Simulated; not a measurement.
## ZrO2 (P2_1/c): Si_O, q = −1

Wanted: the geometry of Si_O at charge −1 in ZrO2 (P2_1/c), and the states that it brings. We take a cell of 96 host atoms with 1 O taken out and 1 Si put in.

Method: plane-wave PAW DFT, r2SCAN; relaxation and single points of a defect supercell at fixed charge in a uniform background.

### 1. The starting structure

The cell holds 96 atoms: 32 Zr, 63 O and 1 Si. Cell: a = 10.304 Å, b = 10.454 Å, c = 10.658 Å, α = 90.0°, β = 99.4°, γ = 90.0°. It derives from ZrO2 (space group P2_1/c). Nearest the centre at fractional (0.465, 0.417, 0.578): Si24 at 0.00 Å, Zr14 at 2.05 Å, Zr88 at 2.07 Å, Zr1 at 2.16 Å, O10 at 2.55 Å, O77 at 2.58 Å, O23 at 2.80 Å, O11 at 2.80 Å. The cell carries charge −1.

Known beforehand: the electronic dielectric constant, principal values (4.99, 5.46, 5.48), and the static one, principal values (17.55, 22.75, 24.92), computed on the host (DFPT, PBEsol, on the r2SCAN cell), and a cell off the functional's own equilibrium shifts the ionic part.

The cell's shortest repeat is 10.3 Å.

Spin is on, and the cell's moment is fixed at 1 μB.

### 2. Relaxing the atoms, r2SCAN

Each atom starts 0.05 Å or so off its site in a random direction. Forces are taken at one point at (¼, ¼, ¼). The cell holds 1 electron more than the neutral one, with a uniform background that keeps it neutral on the whole. The electron count is odd, so at least one spin is unpaired; this run locks the moment at 1 μB.

qm1_M1.relax/input.yaml

```yaml
crystal:
  lattice:
    - [5.15224356, 0.0, 0.00176417]
    - [0.0, 5.22701853, 0.0]
    - [-0.87177064, 0.0, 5.25741753]
  atoms:
    - { symbol: Zr, position: [0.7238563, 0.95788826, 0.79024022] }
    - { symbol: Zr, position: [0.7238563, 0.54211174, 0.29024022] }
    - { symbol: Zr, position: [0.2761437, 0.45788826, 0.70975978] }
    - { symbol: Zr, position: [0.2761437, 0.04211174, 0.20975978] }
    - { symbol: O, position: [0.06920479, 0.16631108, 0.84402479] }
    - { symbol: O, position: [0.06920479, 0.33368892, 0.34402479] }
    - { symbol: O, position: [0.55039684, 0.25737204, 0.0220931] }
    - { symbol: O, position: [0.44960316, 0.75737204, 0.4779069] }
    - { symbol: O, position: [0.55039684, 0.24262796, 0.5220931] }
    - { symbol: O, position: [0.44960316, 0.74262796, 0.9779069] }
    - { symbol: O, position: [0.93079521, 0.66631108, 0.65597521] }
    - { symbol: O, position: [0.93079521, 0.83368892, 0.15597521] }
  supercell: [2, 2, 2]
  defects: [{ substitution: { at: 23, symbol: Si } }]
total_charge: -1
basis:
  ecutwfc: 500
  xc_grid: 2
hamiltonian:
  xc: r2scan
  pseudopotentials: { kind: paw, paw: { folder: soft_1 } }
kpoints:
  mp_grid: { grid: [1, 1, 1], shift: [0.25, 0.25, 0.25] }
magnetization:
  spin_polarized: true
  initial_magnetization: 1
  spin_locking: { lock_magnetization: hard }
scf:
  occupations: { method: fixed }
  max_iter: 60
output:
  forces: true
  charged_corrections:
    epsilon: [[5.41, 0.0, 0.17], [0.0, 5.46, 0.0], [0.17, 0.0, 5.06]]
    static_epsilon: [[24.57, 0.0, 1.56], [0.0, 22.75, 0.0], [1.56, 0.0, 17.9]]
relax:
  f_tol: 0.02
  max_steps: 80
  random_displacement: { amplitude: 0.05, seed: 2973 }
checkpoint:
  write: "../qm1_M1.relax.run"
  compress: false
  write_wavefunctions: true
  write_every: 100000
```

Run with:

```
> dft run input.yaml --threads 4 --pin off --max-ram 15073MiB --backend cpu --events-out ev --progress --plain --runs-dir out
```

Numbers of over 12 decimals in the logs are rounded to 6 here.

Output:

```text
[... repeated set-up lines and file paths are left out, and long positions are rounded to six places ...]
Warning: This run holds its total moment fixed (magnetization.spin_locking.lock_magnetization: hard) and mixes its density by anderson or broyden (scf.mixing.algorithm, typed or taken by auto). [...]
Engine: dft, aarch64-unknown-linux-gnu
Pseudopotentials: kind: paw
Pseudopotential: Zr, paw, valence charge 12, recommended cutoff 500 eV (meta_gga), soft_1/Zr.paw
Pseudopotential: O, paw, valence charge 6, recommended cutoff 500 eV (meta_gga), soft_1/O.paw
Pseudopotential: Si, paw, valence charge 4, recommended cutoff 500 eV (meta_gga), soft_1/Si.paw
Functional definition: r2SCAN
  parameter k0 = 0.174
  parameter k1 = 0.065
  parameter a1 = 4.9479
  exchange = r2scan_x(k0 = k0, k1 = k1, a1 = a1)
  correlation = r2scan_c
Crystal: 96 atoms, lattice volume = 1132.759 Å³
Basis set: ecut = 500 eV, 28759 PW (Γ), exchange–correlation on 160×160×160 points (8 copies of the dense FFT grid, shifted against one another)
Bands: 480, of which v1, the nominal top of the filled ones, is band 384 counted from 1 (383 counted from 0)
Symmetry: 1 space group operations
k-points: 1
Non-local potential: Zr, projectors of the file, l = 0: 3, l = 1: 2, l = 2: 2, l = 3: 1
Non-local potential: O, projectors of the file, l = 0: 2, l = 1: 2, l = 2: 1
Non-local potential: Si, projectors of the file, l = 0: 2, l = 1: 2, l = 2: 1
PAW form: soft (Blöchl's): semilocal exchange-correlation on the pseudo side does not see the compensation charge
PAW frozen core: Zr, regenerated for the run's functional (the file was generated under x = pbe(κ = 0.804, μ = 0.219515), c = pbe(β = 0.066725))
PAW frozen core: O, regenerated for the run's functional (the file was generated under x = pbe(κ = 0.804, μ = 0.219515), c = pbe(β = 0.066725))
PAW frozen core: Si, regenerated for the run's functional (the file was generated under x = pbe(κ = 0.804, μ = 0.219515), c = pbe(β = 0.066725))
PAW one-centre angular grid: Zr, 590 points (default); XC on 160 Gauss nodes
PAW one-centre angular grid: O, 302 points (default); XC on 160 Gauss nodes
PAW one-centre angular grid: Si, 302 points (default); XC on 160 Gauss nodes
Initial density: superposition of atomic densities (chi_scale 0.1, normalization cell, long waves kept (reshape's long-wave potential 0.44 eV rms))
Starting moments: Σ|m| = 1 μB on 96 of 96 sites
Initial wavefunctions: pseudopotential atomic-orbital guess
Functional: x = r2scan, c = r2scan; τ floored in thin density (d = 2e-4 eV/Å³)
SCF iter   1: F=—  HF=-170868.840197 eV  |F-HF|=—  |Δ(HF+E_count)|=         —  Δρ=3.20e-2 (↑3.18e-2 ↓3.20e-2)  dr2=9.38e1  dr2_τ=2.02e0  dr2_m=7.54e-2  M=1.000 μB ∫|m|=1.073 μB  β_m=1.20  ethr=3.10e-3  ⟨swp⟩=5.0  Hψ=3178  notcnv=0  defer=186
preconditioner: auto → Resta (q_TF=auto, 2.557 Å⁻¹)  ε∞=3.8  [insulator: Δε(μ)=0.134 eV  Ē_g=17.454 eV  n_scr=316 (ndim 8)  ℏωp=29.1 eV  f_vac=0.000  ε∞_Penn≈3.8]
spin=Collinear: Resta preconditioning applied to the charge; magnetization (m = ρ↑ − ρ↓) channel mixes plain (no charge-response kernel on spin).
SCF iter   2: F=—  HF=-170861.948226 eV  |F-HF|=—  |Δ(HF+E_count)|=    6.89e0  Δρ=2.26e-2 (↑2.26e-2 ↓2.22e-2)  dr2=2.92e1  dr2_τ=2.74e-1  dr2_m=1.75e-1  M=1.000 μB ∫|m|=1.355 μB  β_m=1.20  ethr=3.10e-3  ⟨swp⟩=3.5  Hψ=1427  notcnv=0  defer=186  κ⁻¹=1.0e0(r=1)
SCF iter   3: F=—  HF=-170863.357669 eV  |F-HF|=—  |Δ(HF+E_count)|=    1.41e0  Δρ=1.38e-2 (↑1.31e-2 ↓1.38e-2)  dr2=6.75e0  dr2_τ=1.12e-1  dr2_m=1.04e-1  M=1.000 μB ∫|m|=1.381 μB  β_m=1.20  ethr=3.10e-3  ⟨swp⟩=4.0  Hψ=1429  notcnv=0  defer=188  κ⁻¹=1.1e-1(r=2)
SCF iter   4: F=—  HF=-170864.071888 eV  |F-HF|=—  |Δ(HF+E_count)|=   7.14e-1  Δρ=7.67e-3 (↑7.64e-3 ↓7.67e-3)  dr2=1.98e0  dr2_τ=3.10e-2  dr2_m=6.34e-3  M=1.000 μB ∫|m|=1.293 μB  β_m=1.20  ethr=8.80e-4  ⟨swp⟩=3.0  Hψ=1418  notcnv=0  defer=187  κ⁻¹=2.1e-2(r=3)
SCF iter   5: F=—  HF=-170864.215672 eV  |F-HF|=—  |Δ(HF+E_count)|=   1.44e-1  Δρ=2.61e-3 (↑2.47e-3 ↓2.61e-3)  dr2=3.51e-1  dr2_τ=4.47e-3  dr2_m=2.33e-3  M=1.000 μB ∫|m|=1.263 μB  β_m=1.20  ethr=2.59e-4  ⟨swp⟩=2.5  Hψ=1492  notcnv=0  defer=188  κ⁻¹=5.6e-3(r=4)
SCF iter   6: F=—  HF=-170864.223831 eV  |F-HF|=—  |Δ(HF+E_count)|=   8.16e-3  Δρ=1.55e-3 (↑1.36e-3 ↓1.55e-3)  dr2=9.94e-2  dr2_τ=9.67e-4  dr2_m=1.74e-3  M=1.000 μB ∫|m|=1.225 μB  β_m=1.20  ethr=4.57e-5  ⟨swp⟩=3.0  Hψ=1313  notcnv=0  defer=189  κ⁻¹=1.0e-3(r=5)
SCF iter   7: F=—  HF=-170864.231649 eV  |F-HF|=—  |Δ(HF+E_count)|=   7.82e-3  Δρ=6.71e-4 (↑6.71e-4 ↓6.67e-4)  dr2=1.41e-2  dr2_τ=2.38e-4  dr2_m=2.04e-4  M=1.000 μB ∫|m|=1.212 μB  β_m=1.20  ethr=1.30e-5  ⟨swp⟩=4.0  Hψ=1690  notcnv=0  defer=189  κ⁻¹=1.9e-4(r=6)
SCF iter   8: F=—  HF=-170864.235591 eV  |F-HF|=—  |Δ(HF+E_count)|=   3.94e-3  Δρ=3.79e-4 (↑3.79e-4 ↓3.69e-4)  dr2=5.13e-3  dr2_τ=8.63e-5  dr2_m=4.42e-5  M=1.000 μB ∫|m|=1.207 μB  β_m=1.20  ethr=1.84e-6  ⟨swp⟩=2.0  Hψ=1412  notcnv=0  defer=189  κ⁻¹=4.4e-5(r=7)
SCF iter   9: F=—  HF=-170864.235292 eV  |F-HF|=—  |Δ(HF+E_count)|=   2.98e-4  Δρ=1.36e-4 (↑1.32e-4 ↓1.36e-4)  dr2=6.70e-4  dr2_τ=1.13e-5  dr2_m=5.05e-6  M=1.000 μB ∫|m|=1.206 μB  β_m=1.20  ethr=6.69e-7  ⟨swp⟩=2.5  Hψ=1490  notcnv=0  defer=189  κ⁻¹=6.3e-6(r=8)
SCF iter  10: F=—  HF=-170864.235495 eV  |F-HF|=—  |Δ(HF+E_count)|=   2.03e-4  Δρ=7.77e-5 (↑7.77e-5 ↓7.36e-5)  dr2=1.95e-4  dr2_τ=3.09e-6  dr2_m=8.57e-7  M=1.000 μB ∫|m|=1.206 μB  β_m=1.20  ethr=8.74e-8  ⟨swp⟩=2.5  Hψ=1396  notcnv=0  defer=189  κ⁻¹=5.5e-6(r=8)
SCF iter  11: F=—  HF=-170864.235555 eV  |F-HF|=—  |Δ(HF+E_count)|=   5.99e-5  Δρ=3.05e-5 (↑3.05e-5 ↓2.78e-5)  dr2=2.64e-5  dr2_τ=6.20e-7  dr2_m=3.83e-7  M=1.000 μB ∫|m|=1.207 μB  β_m=1.20  ethr=2.54e-8  ⟨swp⟩=2.0  Hψ=1487  notcnv=0  defer=189  κ⁻¹=5.9e-6(r=8)
SCF iter  12: F=-170864.235567 eV  HF=-170864.235565 eV  |F-HF|=1.87e-6  |Δ(HF+E_count)|=   1.05e-5  Δρ=1.20e-5 (↑1.20e-5 ↓1.20e-5)  dr2=4.28e-6  dr2_τ=1.08e-7  dr2_m=5.70e-8  M=1.000 μB ∫|m|=1.207 μB  ethr=1.30e-9  ⟨swp⟩=4.0  Hψ=2887  notcnv=0
SCF 1 converged in 12 iterations: F = -170864.235567 eV  dr2 = 4.28e-6
  greatest PAW one-centre occupation: 1.006 electrons in one spin orbital (limit 2), on the Zr atom at site 87 (counted from 0), in its partial waves of l = 0
relax step   1: F+E_penalty+E_count = -170864.23556736 eV  Δ(F+E_penalty+E_count) = +0.000e0 eV  max|allowed force component| = 1.002e1 eV/Å  Δτ_max = 0.0000 Å  (12 SCF iters, dr2 threshold 1.00e-5 eV, accepted)
[... the SCF cycles and remarks between the steps are left out from here to the last step ...]
[...]
SCF iter   2: F=—  HF=-170873.427757 eV  |F-HF|=—  |Δ(HF+E_count)|=   1.83e-3  Δρ=1.25e-4 (↑1.14e-4 ↓1.25e-4)  dr2=5.65e-4  dr2_τ=7.56e-6  dr2_m=2.83e-6  M=1.000 μB ∫|m|=1.197 μB  β_m=1.20  ethr=1.55e-7  ⟨swp⟩=2.5  Hψ=1746  notcnv=0  defer=189  κ⁻¹=1.0e0(r=1)
SCF iter   3: F=—  HF=-170873.427739 eV  |F-HF|=—  |Δ(HF+E_count)|=   1.76e-5  Δρ=7.85e-5 (↑7.47e-5 ↓7.85e-5)  dr2=2.19e-4  dr2_τ=2.83e-6  dr2_m=2.65e-7  M=1.000 μB ∫|m|=1.197 μB  β_m=1.20  ethr=7.36e-8  ⟨swp⟩=2.5  Hψ=1302  notcnv=0  defer=178  κ⁻¹=2.4e-2(r=2)
SCF iter   4: F=—  HF=-170873.427759 eV  |F-HF|=—  |Δ(HF+E_count)|=   1.97e-5  Δρ=3.31e-5 (↑3.31e-5 ↓3.05e-5)  dr2=3.68e-5  dr2_τ=4.76e-7  dr2_m=2.13e-7  M=1.000 μB ∫|m|=1.197 μB  β_m=1.20  ethr=2.85e-8  ⟨swp⟩=3.0  Hψ=1498  notcnv=0  defer=178  κ⁻¹=2.3e-3(r=3)
SCF iter   5: F=—  HF=-170873.425963 eV  |F-HF|=—  |Δ(HF+E_count)|=   1.80e-3  Δρ=1.11e-5 (↑1.11e-5 ↓1.04e-5)  dr2=4.88e-6  dr2_τ=6.15e-8  dr2_m=4.94e-8  M=1.000 μB ∫|m|=1.197 μB  β_m=1.20  ethr=4.80e-9  ⟨swp⟩=3.0  Hψ=1305  notcnv=0  defer=178  κ⁻¹=2.9e-4(r=4)
SCF iter   6: F=—  HF=-170873.425963 eV  |F-HF|=—  |Δ(HF+E_count)|=   8.48e-7  Δρ=5.91e-6 (↑5.63e-6 ↓5.91e-6)  dr2=1.23e-6  dr2_τ=1.82e-8  dr2_m=1.22e-8  M=1.000 μB ∫|m|=1.197 μB  β_m=1.20  ethr=6.37e-10  ⟨swp⟩=3.0  Hψ=1685  notcnv=0  defer=178  κ⁻¹=1.3e-4(r=5)
SCF iter   7: F=—  HF=-170873.425964 eV  |F-HF|=—  |Δ(HF+E_count)|=   4.63e-7  Δρ=2.75e-6 (↑2.75e-6 ↓2.53e-6)  dr2=2.30e-7  dr2_τ=3.75e-9  dr2_m=4.14e-9  M=1.000 μB ∫|m|=1.197 μB  β_m=1.20  ethr=1.60e-10  ⟨swp⟩=3.0  Hψ=1312  notcnv=0  defer=178  κ⁻¹=1.9e-5(r=6)
SCF iter   8: F=-170873.425964 eV  HF=-170873.425964 eV  |F-HF|=2.40e-8  |Δ(HF+E_count)|=   1.49e-7  Δρ=1.41e-6 (↑1.41e-6 ↓1.39e-6)  dr2=6.68e-8  dr2_τ=9.38e-10  dr2_m=4.75e-10  M=1.000 μB ∫|m|=1.197 μB  ethr=1.30e-11  ⟨swp⟩=5.0  Hψ=2886  notcnv=0
SCF 14 converged in 8 iterations: F = -170873.425964 eV  dr2 = 6.68e-8
relax step  14: F+E_penalty+E_count = -170873.42596400 eV  Δ(F+E_penalty+E_count) = -4.577e-4 eV  max|allowed force component| = 1.827e-2 eV/Å  Δτ_max = 0.0142 Å  (8 SCF iters, accepted)
NSCF: frozen V_eff on 1 k-points
the band table was solved once a step of the walk had ended and its energy, with any forces and stress, was formed, with the checks that follow a solve (3948 applications of the Hamiltonian). They found nothing against the state; [...]
iter 1 solved again at ethr=8.72e-12 eV; its pass at ethr=3.10e-3 eV (dr2=6.69e-8 eV) is discarded
SCF iter   1: F=—  HF=-170873.425964 eV  |F-HF|=—  |Δ(HF+E_count)|=         —  Δρ=1.41e-6 (↑1.41e-6 ↓1.39e-6)  dr2=6.68e-8  dr2_τ=9.38e-10  dr2_m=4.75e-10  M=1.000 μB ∫|m|=1.197 μB  β_m=1.20  ethr=8.72e-12  ⟨swp⟩=1.0  Hψ=2660  notcnv=0
SCF iter   2: F=-170873.425964 eV  HF=-170873.425964 eV  |F-HF|=1.73e-8  |Δ(HF+E_count)|=   1.40e-8  Δρ=1.06e-6 (↑1.06e-6 ↓1.04e-6)  dr2=3.94e-8  dr2_τ=5.26e-10  dr2_m=3.35e-11  M=1.000 μB ∫|m|=1.197 μB  ethr=8.70e-12  ⟨swp⟩=3.0  Hψ=2446  notcnv=0
SCF 15 converged in 2 iterations: F = -170873.425964 eV  dr2 = 3.94e-8
NSCF: frozen V_eff on 1 k-points
the band table was solved once a step of the walk had ended and its energy, with any forces and stress, was formed, with the checks that follow a solve (2678 applications of the Hamiltonian). They found nothing against the state; [...]
SCF converged after 2 iterations
Stability not checked: this state was not tested for a lower state beside it, because the mixer in use, unlike msr1, does not test its closes by its own steps (another_mixer; see scf.mixing.algorithm and scf.lower_state_search)
Magnetization: 1.0000 μB (384.0000 up, 383.0000 down)
Absolute magnetization: 1.2076 μB (∫|ρ↑−ρ↓|, with the PAW one-centre terms)
Spin contamination: 0.0116 ħ² per cell (⟨S²⟩ above its minimum at these occupations)
Per-site moments (μB) at R_I (Å): [(0.016122, 0.846664), (0.000305877, 0.844447), (-0.000271911, 0.852357), [... 93 left out ...]
Free energy (F): -170873.425964 eV
Harris-Foulkes:  -170873.425964 eV  (|F-HF|=1.73e-8)
Internal energy: -170873.425964 eV  (E = F + TS)
E sigma→0 (E₀):  -170873.425964 eV
Fermi energy:    12.986008 (↑ 12.986008, ↓ 12.860133) eV
--- Per-component energies (eV) ---
  E_band       = -3538.357491
  E_kinetic    = 20942.208763
  E_local      = -39767.541290  (includes V_loc(G=0)·N_el)
  E_nonlocal   = 5578.089844
  E_hartree    = 13931.751155
  E_xc         = -9381.344795
  E_vxc        = -13080.864355  (∫ρ·V_xc dr)
  E_paw        = -106276.868291  (= ΣΔE_a)
  E_vpaw       = -5870.889763  (= ΣTr[D̂ρ^β])
  E_aug_tail   = 0.016815  (compensation charges beyond the density's cutoff)
  E_vtau       = 797.120147  (kinetic-family band-sum trace: ∫τ·v_τ [+ j·A + Jᵃ·Aᵃ] dr)
  E_ewald      = -55892.377703
  E_core_change = -7.360462  (= ΣΔE_core)
  E_smearing   = -0.000000  (= −TS)
  E_closure    = 0.000000  (closes the sum)
  E_deformation_potential = -20.265203  (in the stress; not in F)
  Σ components = -170873.425964   (vs F -170873.425964, Δ=0.00e0)
--- Forces (eV/Å), atoms counted from 1 ---
  atom   1  Zr     0.00562295     0.00472045     0.00244368
  atom   2  Zr    -0.00624698     0.00415109     0.00287792
  [... 7 atoms left out ...]
  atom  10  O      0.00102416    -0.00137489     0.00925949
  atom  11  O     -0.00251748     0.00211578    -0.00197308
  [... 2 atoms left out ...]
  atom  14  Zr    -0.00987927     0.01185888    -0.00247547
  [... 8 atoms left out ...]
  atom  23  O     -0.00504801     0.00178102     0.00227765
  atom  24  Si    -0.00721665     0.00541205    -0.00234804
  [... 41 atoms left out ...]
  atom  66  O      0.00694071    -0.00749159     0.00229810
  [... 10 atoms left out ...]
  atom  77  O     -0.00626626    -0.00089740    -0.00034438
  [... 10 atoms left out ...]
  atom  88  Zr     0.00783503     0.00534465     0.00262203
  [... 1 atom left out ...]
  atom  90  O      0.00581919    -0.01570016     0.00039329
  [... 6 atoms left out ...]
  max |Σ_I F_I| component: 7.73e-4 eV/Å
--- Charged-cell corrections in eV (Makov–Payne, q = -1.000 e, ε = [[24.570, 0.000, 1.560], [0.000, 22.750, 0.000], [1.560, 0.000, 17.900]]) ---
  F (periodic)     = -170873.425964  (uncorrected; the corrections below are reported, never added to it)
  E_corr1          = +0.090423  (monopole, q²α_M/2ε̄L, of the cell on which ε is isotropic)
  F Makov-Payne    = -170873.335541  (F + E_corr1; no measured alignment; for a localised charge, not one spread in a band: unchecked)
  no potential alignment in this run, which stands beside a crystal: run the host's input off dft write-host-input, and read the two finished runs by dft place-levels (neither reads a slab, a wire or a sheet, whose cell leaves a vacuum)
--- Band table (eV) ---
  k-point 0 ↑: bands = ["-38.9742", "-38.9496", "-38.9265", "-38.9209", [... 472 left out ...] "17.5447", "17.5979", "17.6196", "17.6593"]
  k-point 0 ↓: bands = ["-38.9736", "-38.9506", "-38.9252", "-38.9193", [... 472 left out ...] "17.5589", "17.6114", "17.6334", "17.6828"]
--- Relaxed structure (14 steps of the walk, 14 accepted, 0 SCFs on fresh bases) ---
  F+E_penalty+E_count = -170873.42596400 eV   max|allowed force component| = 1.827e-2 eV/Å
  atoms:
    - { symbol: Zr, position: [0.365665, 0.481633, 0.394551] }
    - { symbol: Zr, position: [0.362673, 0.272609, 0.142720] }
    [... 7 atoms left out ...]
    - { symbol: O, position: [0.221583, 0.365529, 0.485318] }
    - { symbol: O, position: [0.465131, 0.329795, 0.333408] }
    [... 2 atoms left out ...]
    - { symbol: Zr, position: [0.345568, 0.257977, 0.649791] }
    [... 8 atoms left out ...]
    - { symbol: O, position: [0.449221, 0.302382, 0.854901] }
    - { symbol: Si, position: [0.447756, 0.475589, 0.654965] }
    [... 41 atoms left out ...]
    - { symbol: O, position: [0.532217, 0.174639, 0.667733] }
    [... 10 atoms left out ...]
    - { symbol: O, position: [0.544954, 0.574836, 0.417915] }
    [... 10 atoms left out ...]
    - { symbol: Zr, position: [0.666263, 0.520690, 0.602554] }
    [... 1 atom left out ...]
    - { symbol: O, position: [0.545133, 0.687690, 0.660353] }
    [... 6 atoms left out ...]
```

Elapsed: 22 min, on 4 threads of Arm Neoverse V2, shared host; peak memory 7.7 GiB; 87 min of CPU time.

Relaxation path:

| step | energy less that of the first step (eV) | largest force component (eV/Å) |
| --- | --- | --- |
| 1 | 0.0000 | 10.0242 |
| 2 | -5.0269 | 3.8442 |
| 3 | -7.4656 | 1.4150 |
| 4 | -8.0702 | 0.8415 |
| 5 | -8.5000 | 0.7640 |
| 6 | -8.8460 | 0.5665 |
| 7 | -9.0897 | 0.3667 |
| 8 | -9.1407 | 0.3748 |
| 9 | -9.1789 | 0.1572 |
| 10 | -9.1859 | 0.0700 |
| 11 | -9.1883 | 0.0388 |
| 12 | -9.1893 | 0.0261 |
| 13 | -9.1899 | 0.0216 |
| 14 | -9.1904 | 0.0183 |

The atoms that moved most (Å, from the sites as typed, ahead of the random displacement, the mean shift of all atoms taken out):

| atom | dx | dy | dz | length |
| --- | --- | --- | --- | --- |
| Si24 | -0.319 | 0.614 | 0.813 | 1.068 |
| O23 | -0.217 | -0.322 | 0.287 | 0.482 |
| Zr88 | 0.292 | -0.004 | -0.021 | 0.292 |
| O90 | 0.126 | 0.218 | -0.119 | 0.278 |
| Zr14 | -0.180 | -0.137 | 0.053 | 0.232 |
| O20 | -0.190 | -0.079 | 0.047 | 0.212 |
| O91 | 0.135 | 0.103 | -0.088 | 0.191 |
| O65 | 0.066 | -0.135 | -0.055 | 0.160 |

The largest force component ends at 0.0183 eV/Å, within the tolerance of 0.02 eV/Å. The energy fell by 9.19 eV, counted from the randomly displaced start.

Neighbours of Si24 at the end:

| atom | distance (Å) |
| --- | --- |
| O90 | 2.431 |
| Zr88 | 2.452 |
| Zr14 | 2.504 |
| Zr13 | 2.759 |
| Zr1 | 2.767 |
| O43 | 2.778 |
| O45 | 2.784 |
| O23 | 2.795 |

[end of part 1 of 2]

[Logs are printed without paths, hosts, clocks, repeated set-up lines and the standing remarks that a program may print on its own settings, such as how far it seeks lower states.]

[Hosts, paths, dates, database ids (printed as entryN), source tags and the programs' standing remarks are cut or masked in the printed files.]

[A defect's name tells the site on which it was built; relaxed atoms can leave that site.]

[For some hosts the program warned that the k-mesh of the response run may be too coarse for force constants and the static dielectric constant; such warnings are not shown here.]
